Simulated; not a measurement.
**TlCl (Pm-3m): least direct gap against volume**

The cell of TlCl (Pm-3m) is scaled evenly and the response computed anew at each volume, on one mesh.

Cell: a, b, c = 3.834, 3.834, 3.834 Å (primitive vectors), 2 atoms.

Method: LDA, independent particles, k-mesh 6×6×6 with interpolation inside its cells, Gaussian parameter 0.1 eV.

Launch of the response step: `dft run input.yaml --threads 4 --pin off --max-ram 8192MiB --backend cpu --events-out ev --progress --plain --runs-dir out`. The series took 55 s in all, on 4 threads of Intel(R) Xeon(R) Processor @ 2.50GHz (Skylake/Cascade Lake) (shared host).

| V/V₀ | V (Å³, primitive cell) | least direct gap (eV) |
| --- | --- | --- |
| 0.94 | 52.98 | 1.7055 |
| 0.96 | 54.10 | 1.7611 |
| 0.98 | 55.23 | 1.8135 |
| 1.00 | 56.36 | 1.8631 |
| 1.02 | 57.49 | 1.9097 |
| 1.04 | 58.61 | 1.9537 |
| 1.06 | 59.74 | ? |

For small changes the quantity should be close to linear in ln V.

Working, on the rows shown:

| x = ln(V/V₀) | y = least direct gap |
| --- | --- |
| -0.0618754 | 1.7055 |
| -0.040822 | 1.7611 |
| -0.0202027 | 1.8135 |
| 0 | 1.8631 |
| 0.0198026 | 1.9097 |
| 0.0392207 | 1.9537 |

Means: x̄ = -0.010646, ȳ = 1.8344. Σ(x − x̄)(y − ȳ) = 0.01756, Σ(x − x̄)² = 0.007154. Slope = 0.01756 / 0.007154 = 2.455; intercept = ȳ − slope · x̄ = 1.8606. The line misses the rows shown by at most 0.0032 eV.

What does the fit predict for the withheld row, and how well does it do?

At x = 0.058269 the line gives y = 2.0036 eV. The run gave 1.9950 eV, so the extrapolation is off by 0.0086 eV, 3 % of the range in the table.

Between the rows on either side of x = 0 the slope is (1.9097 − 1.8135) / (0.019803 − (-0.020203)) = 2.405. That is a volume deformation potential of 2.4 eV: the least direct gap on this mesh narrows by 24 meV for each per cent of compression. The cell comes from an older database entry, whose edges can be off by a per cent or so. Spin-orbit coupling is left out.
